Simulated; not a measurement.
# BiBrO (P4/nmm): the host for defect calculations, part 3 of 3

Aim: the runs on the perfect crystal BiBrO (P4/nmm) that a defect calculation needs first.

Plane-wave PAW DFT, PBEsol; single point of the host's primitive cell on a dense mesh (the session's first sound run).

So far: The structure; Primitive cell on a dense mesh; Self-consistent run; Defect free supercell relaxed from its symmetric sites.

**5. Defect free supercell relaxed from displaced atoms**

This step: plane-wave PAW DFT, PBEsol; relaxation of the defect-free supercell from random displacements, a test of the host's stability.

pristine.rattled/input.yaml

```yaml
crystal:
  lattice:
    - [11.7152256344, 0.0, 0.0]
    - [0.0, 11.7152256344, 0.0]
    - [0.0, 0.0, 16.6779954654]
  atoms:
    - { symbol: Bi, position: [0.0, 0.1666666667, 0.4248012895] }
    - { symbol: Bi, position: [0.1666666667, 0.0, 0.0751987105] }
    - { symbol: Br, position: [0.1666666667, 0.0, 0.332060629] }
    - { symbol: Br, position: [0.0, 0.1666666667, 0.167939371] }
    - { symbol: O, position: [0.0, 0.0, 0.0] }
    - { symbol: O, position: [0.1666666667, 0.1666666667, 0.0] }
    - { symbol: Bi, position: [0.0, 0.1666666667, 0.9248012895] }
    - { symbol: Bi, position: [0.1666666667, 0.0, 0.5751987105] }
    - { symbol: Br, position: [0.1666666667, 0.0, 0.832060629] }
    - { symbol: Br, position: [0.0, 0.1666666667, 0.667939371] }
    - { symbol: O, position: [0.0, 0.0, 0.5] }
    - { symbol: O, position: [0.1666666667, 0.1666666667, 0.5] }
    - { symbol: Bi, position: [0.0, 0.5, 0.4248012895] }
    - { symbol: Bi, position: [0.1666666667, 0.3333333333, 0.0751987105] }
    - { symbol: Br, position: [0.1666666667, 0.3333333333, 0.332060629] }
    - { symbol: Br, position: [0.0, 0.5, 0.167939371] }
    - { symbol: O, position: [0.0, 0.3333333333, 0.0] }
    - { symbol: O, position: [0.1666666667, 0.5, 0.0] }
    - { symbol: Bi, position: [0.0, 0.5, 0.9248012895] }
    - { symbol: Bi, position: [0.1666666667, 0.3333333333, 0.5751987105] }
    - { symbol: Br, position: [0.1666666667, 0.3333333333, 0.832060629] }
    - { symbol: Br, position: [0.0, 0.5, 0.667939371] }
    - { symbol: O, position: [0.0, 0.3333333333, 0.5] }
    - { symbol: O, position: [0.1666666667, 0.5, 0.5] }
    - { symbol: Bi, position: [0.0, 0.8333333333, 0.4248012895] }
    - { symbol: Bi, position: [0.1666666667, 0.6666666667, 0.0751987105] }
    - { symbol: Br, position: [0.1666666667, 0.6666666667, 0.332060629] }
    - { symbol: Br, position: [0.0, 0.8333333333, 0.167939371] }
    - { symbol: O, position: [0.0, 0.6666666667, 0.0] }
    - { symbol: O, position: [0.1666666667, 0.8333333333, 0.0] }
[... 72 atom lines left out ...]
    - { symbol: Bi, position: [0.6666666667, 0.8333333333, 0.9248012895] }
    - { symbol: Bi, position: [0.8333333333, 0.6666666667, 0.5751987105] }
    - { symbol: Br, position: [0.8333333333, 0.6666666667, 0.832060629] }
    - { symbol: Br, position: [0.6666666667, 0.8333333333, 0.667939371] }
    - { symbol: O, position: [0.6666666667, 0.6666666667, 0.5] }
    - { symbol: O, position: [0.8333333333, 0.8333333333, 0.5] }
basis:
  ecutwfc: 420
  xc_grid: 2
hamiltonian:
  xc: pbesol
kpoints:
  mp_grid: { grid: [1, 1, 1] }
scf:
  occupations: { method: fermi_dirac, width: 0.01 }
  max_iter: 80
output:
  forces: true
relax:
  f_tol: 0.01
  max_steps: 120
  random_displacement: { amplitude: 0.08, seed: 57 }
checkpoint:
  write: "../pristine.rattled.run"
  compress: false
  write_wavefunctions: false
  write_every: 100000
```

Launch:

```
> dft run input.yaml --threads 4 --pin off --max-ram 15073MiB --backend cpu --events-out ev --progress --plain --runs-dir out
```

Numbers of over 12 decimals in the logs are rounded to 6 here.

The program printed:

```text
[...]
Crystal: 108 atoms, lattice volume = 2288.997 Å³
Basis set: ecut = 420 eV, 44687 PW (Γ), exchange–correlation on 160×160×240 points (8 copies of the dense FFT grid, shifted against one another)
Bands: 612, of which v1, the nominal top of the filled ones, is band 504 counted from 1 (503 counted from 0)
Symmetry: 1 space group operations
k-points: 1
[...]
SCF iter   1: F=—  HF=-559447.489721 eV  |F-HF|=—  |Δ(HF+E_count)|=         —  Δρ=9.84e-3  dr2=2.02e0  ethr=1.77e-3  ⟨swp⟩=8.0  Hψ=2751  notcnv=0
[...]
SCF iter   9: F=-559447.043953 eV  HF=-559447.043953 eV  |F-HF|=1.92e-7  |Δ(HF+E_count)|=   4.28e-7  Δρ=5.35e-6  dr2=6.39e-7  ethr=2.48e-10  ⟨swp⟩=4.0  Hψ=1858  notcnv=0
SCF 1 converged in 9 iterations: F = -559447.043953 eV  dr2 = 6.39e-7
[...]
relax step   1: F+E_penalty+E_count = -559447.04395333 eV  Δ(F+E_penalty+E_count) = +0.000e0 eV  max|allowed force component| = 1.389e0 eV/Å  Δτ_max = 0.0000 Å  (9 SCF iters, dr2 threshold 2.50e-6 eV, accepted)
[...]
relax step   2: F+E_penalty+E_count = -559447.99425818 eV  Δ(F+E_penalty+E_count) = -9.503e-1 eV  max|allowed force component| = 1.467e0 eV/Å  Δτ_max = 0.1942 Å  (7 SCF iters, dr2 threshold 1.00e-4 eV, accepted)
relax step   3: F+E_penalty+E_count = -559449.56444495 eV  Δ(F+E_penalty+E_count) = -1.570e0 eV  max|allowed force component| = 3.832e-2 eV/Å  Δτ_max = 0.1352 Å  (7 SCF iters, dr2 threshold 1.00e-4 eV, accepted)
relax step   4: F+E_penalty+E_count = -559449.56445577 eV  Δ(F+E_penalty+E_count) = -1.083e-5 eV  max|allowed force component| = 3.811e-2 eV/Å  Δτ_max = 0.0000 Å  (5 SCF iters, accepted)
SCF iter   1: F=—  HF=-559449.571631 eV  |F-HF|=—  |Δ(HF+E_count)|=         —  Δρ=5.38e-4  dr2=4.28e-3  ethr=9.01e-6  ⟨swp⟩=4.0  Hψ=1275  notcnv=0  defer=100
[...]
SCF iter   8: F=-559449.570765 eV  HF=-559449.570765 eV  |F-HF|=5.94e-8  |Δ(HF+E_count)|=   2.46e-8  Δρ=1.78e-6  dr2=8.44e-8  ethr=9.92e-12  ⟨swp⟩=4.0  Hψ=1875  notcnv=0
SCF 5 converged in 8 iterations: F = -559449.570765 eV  dr2 = 8.44e-8
relax step   5: F+E_penalty+E_count = -559449.57076510 eV  Δ(F+E_penalty+E_count) = -6.309e-3 eV  max|allowed force component| = 9.739e-3 eV/Å  Δτ_max = 0.0147 Å  (8 SCF iters, accepted)
SCF converged after 8 iterations
Free energy (F): -559449.570765 eV
[...]
Internal energy: -559449.570765 eV  (E = F + TS)
E sigma→0 (E₀):  -559449.570765 eV
Fermi energy:    8.132093 eV
[...]
--- Forces (eV/Å), atoms counted from 1 ---
  atom   1  Bi     0.00103306    -0.00002296     0.00753495
  atom   2  Bi     0.00014524     0.00086042    -0.00853784
  atom   3  Br    -0.00149910    -0.00021820    -0.00151421
  atom   4  Br    -0.00007835    -0.00075696     0.00126305
  atom   5  O     -0.00010489    -0.00070283     0.00584887
  atom   6  O     -0.00045134     0.00052464     0.00590105
  atom   7  Bi    -0.00014694     0.00017555    -0.00405493
  atom   8  Bi     0.00166775     0.00014953     0.00652052
  atom   9  Br    -0.00096022    -0.00176721     0.00264095
  atom  10  Br     0.00005269     0.00142158    -0.00337978
  atom  11  O     -0.00014955    -0.00053287    -0.00716129
  atom  12  O      0.00023147    -0.00040231    -0.00635257
  atom  13  Bi     0.00068055    -0.00090165     0.00826633
  atom  14  Bi     0.00063253    -0.00039247    -0.00724039
  atom  15  Br    -0.00191427     0.00041311    -0.00179543
  atom  16  Br    -0.00045878     0.00008320     0.00130994
  atom  17  O     -0.00078929    -0.00125610     0.00490701
  atom  18  O     -0.00014045    -0.00021807     0.00616408
  atom  19  Bi    -0.00007844     0.00031530    -0.00546896
  atom  20  Bi     0.00183070    -0.00019482     0.00524668
  atom  21  Br    -0.00119400    -0.00039605     0.00263750
  atom  22  Br     0.00033918    -0.00031019    -0.00251486
  atom  23  O      0.00018556    -0.00016118    -0.00804864
  atom  24  O     -0.00054038    -0.00024967    -0.00737581
  atom  25  Bi    -0.00113128     0.00023708     0.00973822
  atom  26  Bi    -0.00023085    -0.00038205    -0.00866178
  atom  27  Br    -0.00061756     0.00074962    -0.00268448
  atom  28  Br     0.00023496    -0.00015749     0.00117467
  atom  29  O     -0.00051138     0.00171464     0.00665187
  atom  30  O     -0.00051404     0.00003165     0.00601340
  atom  31  Bi    -0.00105605    -0.00004050    -0.00529830
  atom  32  Bi     0.00075799    -0.00054284     0.00553321
  atom  33  Br    -0.00124588    -0.00007594     0.00294424
  atom  34  Br     0.00119135    -0.00173512    -0.00235691
  atom  35  O     -0.00028700     0.00066493    -0.00711900
  atom  36  O      0.00035243     0.00092549    -0.00581565
  atom  37  Bi     0.00211761    -0.00053470     0.00940685
  atom  38  Bi     0.00009300     0.00075733    -0.00931544
  atom  39  Br    -0.00046237     0.00083623    -0.00063952
  atom  40  Br    -0.00094730    -0.00046691     0.00236454
[...]
atom  97  Bi     0.00110284    -0.00050142     0.00794273
  atom  98  Bi    -0.00056299    -0.00024295    -0.00741934
  atom  99  Br    -0.00082906     0.00085830    -0.00269093
  atom 100  Br    -0.00168966     0.00074714     0.00233150
  atom 101  O      0.00010897     0.00083675     0.00810672
  atom 102  O      0.00098209    -0.00002865     0.00673920
  atom 103  Bi    -0.00016621     0.00022351    -0.00663569
  atom 104  Bi     0.00078113    -0.00026517     0.00627281
  atom 105  Br    -0.00056025    -0.00087204     0.00271308
  atom 106  Br    -0.00111372    -0.00119327    -0.00246298
  atom 107  O      0.00118958    -0.00055142    -0.00706428
  atom 108  O      0.00000432    -0.00039390    -0.00740501
  max |Σ_I F_I| component: 1.49e-4 eV/Å
--- Relaxed structure (5 steps of the walk, 5 accepted, 0 SCFs on fresh bases) ---
  F+E_penalty+E_count = -559449.57076510 eV   max|allowed force component| = 9.739e-3 eV/Å
  atoms:
    - { symbol: Bi, position: [-0.000561, 0.166641, 0.425355] }
    - { symbol: Bi, position: [0.166662, -0.000137, 0.075110] }
    - { symbol: Br, position: [0.166248, -4.076060419790715e-5, 0.333200] }
    - { symbol: Br, position: [-5.082927074995216e-5, 0.166583, 0.167215] }
    - { symbol: O, position: [2.4775343721454646e-7, -0.000123, -0.000197] }
    - { symbol: O, position: [0.166658, 0.166518, -0.000189] }
    - { symbol: Bi, position: [1.1577172193678915e-5, 0.166513, 0.924543] }
    - { symbol: Bi, position: [0.166127, -4.614070618316536e-5, 0.575825] }
    - { symbol: Br, position: [0.166656, -5.6668296942274724e-5, 0.832460] }
    - { symbol: Br, position: [-0.000454, 0.166541, 0.667991] }
    - { symbol: O, position: [-0.000500, -3.727127485006039e-5, 0.500608] }
    - { symbol: O, position: [0.166152, 0.166643, 0.500621] }
    - { symbol: Bi, position: [-0.000540, 0.499970, 0.425385] }
    - { symbol: Bi, position: [0.166650, 0.333206, 0.075074] }
    - { symbol: Br, position: [0.166264, 0.333284, 0.333236] }
    - { symbol: Br, position: [-3.1430795084910876e-5, 0.499871, 0.167194] }
    - { symbol: O, position: [4.209631309901901e-6, 0.333215, -0.000218] }
    - { symbol: O, position: [0.166653, 0.499871, -0.000225] }
    - { symbol: Bi, position: [6.2811779078152604e-6, 0.499855, 0.924525] }
    - { symbol: Bi, position: [0.166112, 0.333283, 0.575902] }
    - { symbol: Br, position: [0.166666, 0.333207, 0.832439] }
    - { symbol: Br, position: [-0.000465, 0.499972, 0.667994] }
    - { symbol: O, position: [-0.000517, 0.333277, 0.500677] }
    - { symbol: O, position: [0.166163, 0.499960, 0.500682] }
    - { symbol: Bi, position: [-0.000509, 0.833287, 0.425314] }
    - { symbol: Bi, position: [0.166672, 0.666515, 0.075084] }
    - { symbol: Br, position: [0.166220, 0.666558, 0.333238] }
    - { symbol: Br, position: [-5.4569371094757305e-5, 0.833194, 0.167209] }
    - { symbol: O, position: [1.0636533234872747e-5, 0.666509, -0.000238] }
    - { symbol: O, position: [0.166656, 0.833208, -0.000188] }
    - { symbol: Bi, position: [2.3057166685598155e-5, 0.833199, 0.924550] }
    - { symbol: Bi, position: [0.166138, 0.666656, 0.575880] }
    - { symbol: Br, position: [0.166667, 0.666577, 0.832429] }
    - { symbol: Br, position: [-0.000483, 0.833369, 0.667965] }
    - { symbol: O, position: [-0.000494, 0.666629, 0.500648] }
    - { symbol: O, position: [0.166164, 0.833271, 0.500599] }
    - { symbol: Bi, position: [0.332762, 0.166659, 0.425314] }
    - { symbol: Bi, position: [0.500017, -0.000156, 0.075126] }
    - { symbol: Br, position: [0.499573, -8.346164279496028e-5, 0.333174] }
    - { symbol: Br, position: [0.333317, 0.166562, 0.167192] }
    - { symbol: O, position: [0.333345, -0.000148, -0.000171] }
    - { symbol: O, position: [0.499991, 0.166512, -0.000177] }
    - { symbol: Bi, position: [0.333344, 0.166519, 0.924581] }
    - { symbol: Bi, position: [0.499428, -4.496141459791721e-5, 0.575815] }
    - { symbol: Br, position: [0.499954, -9.99288403866844e-5, 0.832463] }
    - { symbol: Br, position: [0.332882, 0.166584, 0.667971] }
    - { symbol: O, position: [0.332824, -4.331815624516152e-5, 0.500572] }
    - { symbol: O, position: [0.499490, 0.166645, 0.500617] }
    - { symbol: Bi, position: [0.332772, 0.499961, 0.425365] }
    - { symbol: Bi, position: [0.500007, 0.333194, 0.075087] }
    - { symbol: Br, position: [0.499522, 0.333326, 0.333244] }
    - { symbol: Br, position: [0.333296, 0.499877, 0.167172] }
    - { symbol: O, position: [0.333327, 0.333220, -0.000208] }
    - { symbol: O, position: [0.500003, 0.499859, -0.000229] }
    - { symbol: Bi, position: [0.333322, 0.499848, 0.924546] }
    - { symbol: Bi, position: [0.499445, 0.333284, 0.575878] }
    - { symbol: Br, position: [0.499932, 0.333161, 0.832433] }
    - { symbol: Br, position: [0.332881, 0.499973, 0.667966] }
    - { symbol: O, position: [0.332815, 0.333273, 0.500659] }
    - { symbol: O, position: [0.499477, 0.499962, 0.500650] }
    - { symbol: Bi, position: [0.332812, 0.833257, 0.425288] }
    - { symbol: Bi, position: [0.500018, 0.666490, 0.075076] }
    - { symbol: Br, position: [0.499514, 0.666567, 0.333209] }
    - { symbol: Br, position: [0.333328, 0.833156, 0.167192] }
    - { symbol: O, position: [0.333332, 0.666522, -0.000211] }
    - { symbol: O, position: [0.500010, 0.833190, -0.000187] }
    - { symbol: Bi, position: [0.333336, 0.833211, 0.924596] }
    - { symbol: Bi, position: [0.499466, 0.666634, 0.575855] }
    - { symbol: Br, position: [0.500009, 0.666570, 0.832448] }
    - { symbol: Br, position: [0.332909, 0.833360, 0.667974] }
    - { symbol: O, position: [0.332823, 0.666637, 0.500630] }
    - { symbol: O, position: [0.499483, 0.833275, 0.500588] }
    - { symbol: Bi, position: [0.666110, 0.166633, 0.425330] }
    - { symbol: Bi, position: [0.833345, -0.000156, 0.075085] }
    - { symbol: Br, position: [0.832871, -5.933380310108813e-5, 0.333236] }
    - { symbol: Br, position: [0.666646, 0.166559, 0.167229] }
    - { symbol: O, position: [0.666652, -0.000139, -0.000181] }
    - { symbol: O, position: [0.833322, 0.166522, -0.000212] }
    - { symbol: Bi, position: [0.666657, 0.166508, 0.924568] }
    - { symbol: Bi, position: [0.832771, -5.849219333994643e-5, 0.575849] }
    - { symbol: Br, position: [0.833307, -8.772357454716978e-5, 0.832441] }
    - { symbol: Br, position: [0.666197, 0.166564, 0.667943] }
    - { symbol: O, position: [0.666135, -5.8886456145812235e-5, 0.500585] }
    - { symbol: O, position: [0.832804, 0.166624, 0.500632] }
    - { symbol: Bi, position: [0.666145, 0.499947, 0.425371] }
    - { symbol: Bi, position: [0.833339, 0.333175, 0.075057] }
    - { symbol: Br, position: [0.832858, 0.333338, 0.333267] }
    - { symbol: Br, position: [0.666676, 0.499878, 0.167191] }
    - { symbol: O, position: [0.666638, 0.333195, -0.000213] }
    - { symbol: O, position: [0.833328, 0.499848, -0.000254] }
    - { symbol: Bi, position: [0.666669, 0.499833, 0.924524] }
    - { symbol: Bi, position: [0.832775, 0.333277, 0.575894] }
    - { symbol: Br, position: [0.833271, 0.333155, 0.832421] }
    - { symbol: Br, position: [0.666198, 0.499976, 0.667975] }
    - { symbol: O, position: [0.666150, 0.333287, 0.500657] }
    - { symbol: O, position: [0.832828, 0.499957, 0.500674] }
    - { symbol: Bi, position: [0.666125, 0.833295, 0.425314] }
    - { symbol: Bi, position: [0.833345, 0.666505, 0.075044] }
    - { symbol: Br, position: [0.832931, 0.666549, 0.333262] }
    - { symbol: Br, position: [0.666710, 0.833143, 0.167183] }
    - { symbol: O, position: [0.666666, 0.666504, -0.000246] }
    - { symbol: O, position: [0.833333, 0.833203, -0.000221] }
    - { symbol: Bi, position: [0.666659, 0.833190, 0.924564] }
    - { symbol: Bi, position: [0.832789, 0.666660, 0.575871] }
    - { symbol: Br, position: [0.833318, 0.666591, 0.832433] }
    - { symbol: Br, position: [0.666249, 0.833350, 0.667960] }
    - { symbol: O, position: [0.666151, 0.666640, 0.500641] }
    - { symbol: O, position: [0.832837, 0.833290, 0.500612] }
```

Run time: 3.2 min. Hardware: 4 threads of Arm Neoverse V1, shared host; peak memory 3.5 GiB; 13 min of CPU time.

Step by step:

| step | energy less that of the first step (eV) | largest force component (eV/Å) |
| --- | --- | --- |
| 1 | 0.0000 | 1.3887 |
| 2 | -0.9503 | 1.4665 |
| 3 | -2.5205 | 0.0383 |
| 4 | -2.5205 | 0.0381 |
| 5 | -2.5268 | 0.0097 |

The atoms that moved most (Å, from the sites as typed, ahead of the random displacement, the mean shift of all atoms taken out):

| atom | dx | dy | dz | length |
| --- | --- | --- | --- | --- |
| Br87 | -0.003 | 0.001 | 0.017 | 0.017 |
| Br99 | -0.002 | 0.000 | 0.017 | 0.017 |
| Br100 | 0.003 | -0.001 | -0.016 | 0.017 |
| Br52 | 0.003 | 0.000 | -0.016 | 0.016 |
| Br51 | -0.003 | 0.001 | 0.016 | 0.016 |
| Br27 | -0.002 | 0.000 | 0.016 | 0.016 |
| Br88 | 0.003 | 0.000 | -0.016 | 0.016 |
| Br75 | -0.002 | 0.000 | 0.016 | 0.016 |

The relaxation ends 23 meV an atom lower than the displaced start, with a largest force component of 0.0097 eV/Å.

**6. Outcome**

```
supercell relaxed in its symmetry less the displaced and relaxed one : 0.000 eV
energy an atom at the zone centre alone less that on the dense mesh  : 0.010 eV
```

Step 4: From the first step to the last the energy fell by 0.007 eV, and the largest move was 0.009 Å (Br4 and 35 other atoms alike). Step 5: The energy fell by 2.527 eV from the randomly displaced start; against the sites as typed, Br87 ends farthest off, by 0.02 Å, once the mean shift is taken out. The displaced cell ends within 0.01 eV of the symmetric one relaxed in its symmetry, so no lower structure shows in this supercell. All at zero temperature.

[Logs are printed without paths, hosts, clocks, repeated set-up lines and the standing remarks that a program may print on its own settings, such as how far it seeks lower states.]

[Hosts, paths, dates, database ids (printed as entryN), source tags and the programs' standing remarks are cut or masked in the printed files.]

[Runs of the host that timed out are not shown.]

[For some hosts the program warned that the k-mesh of the response run may be too coarse for force constants and the static dielectric constant; such warnings are not always shown.]

[The program warned that the k-mesh of a response run behind this text may be too coarse: force constants, and the static dielectric constant and all else formed from them, are not shown converged.]
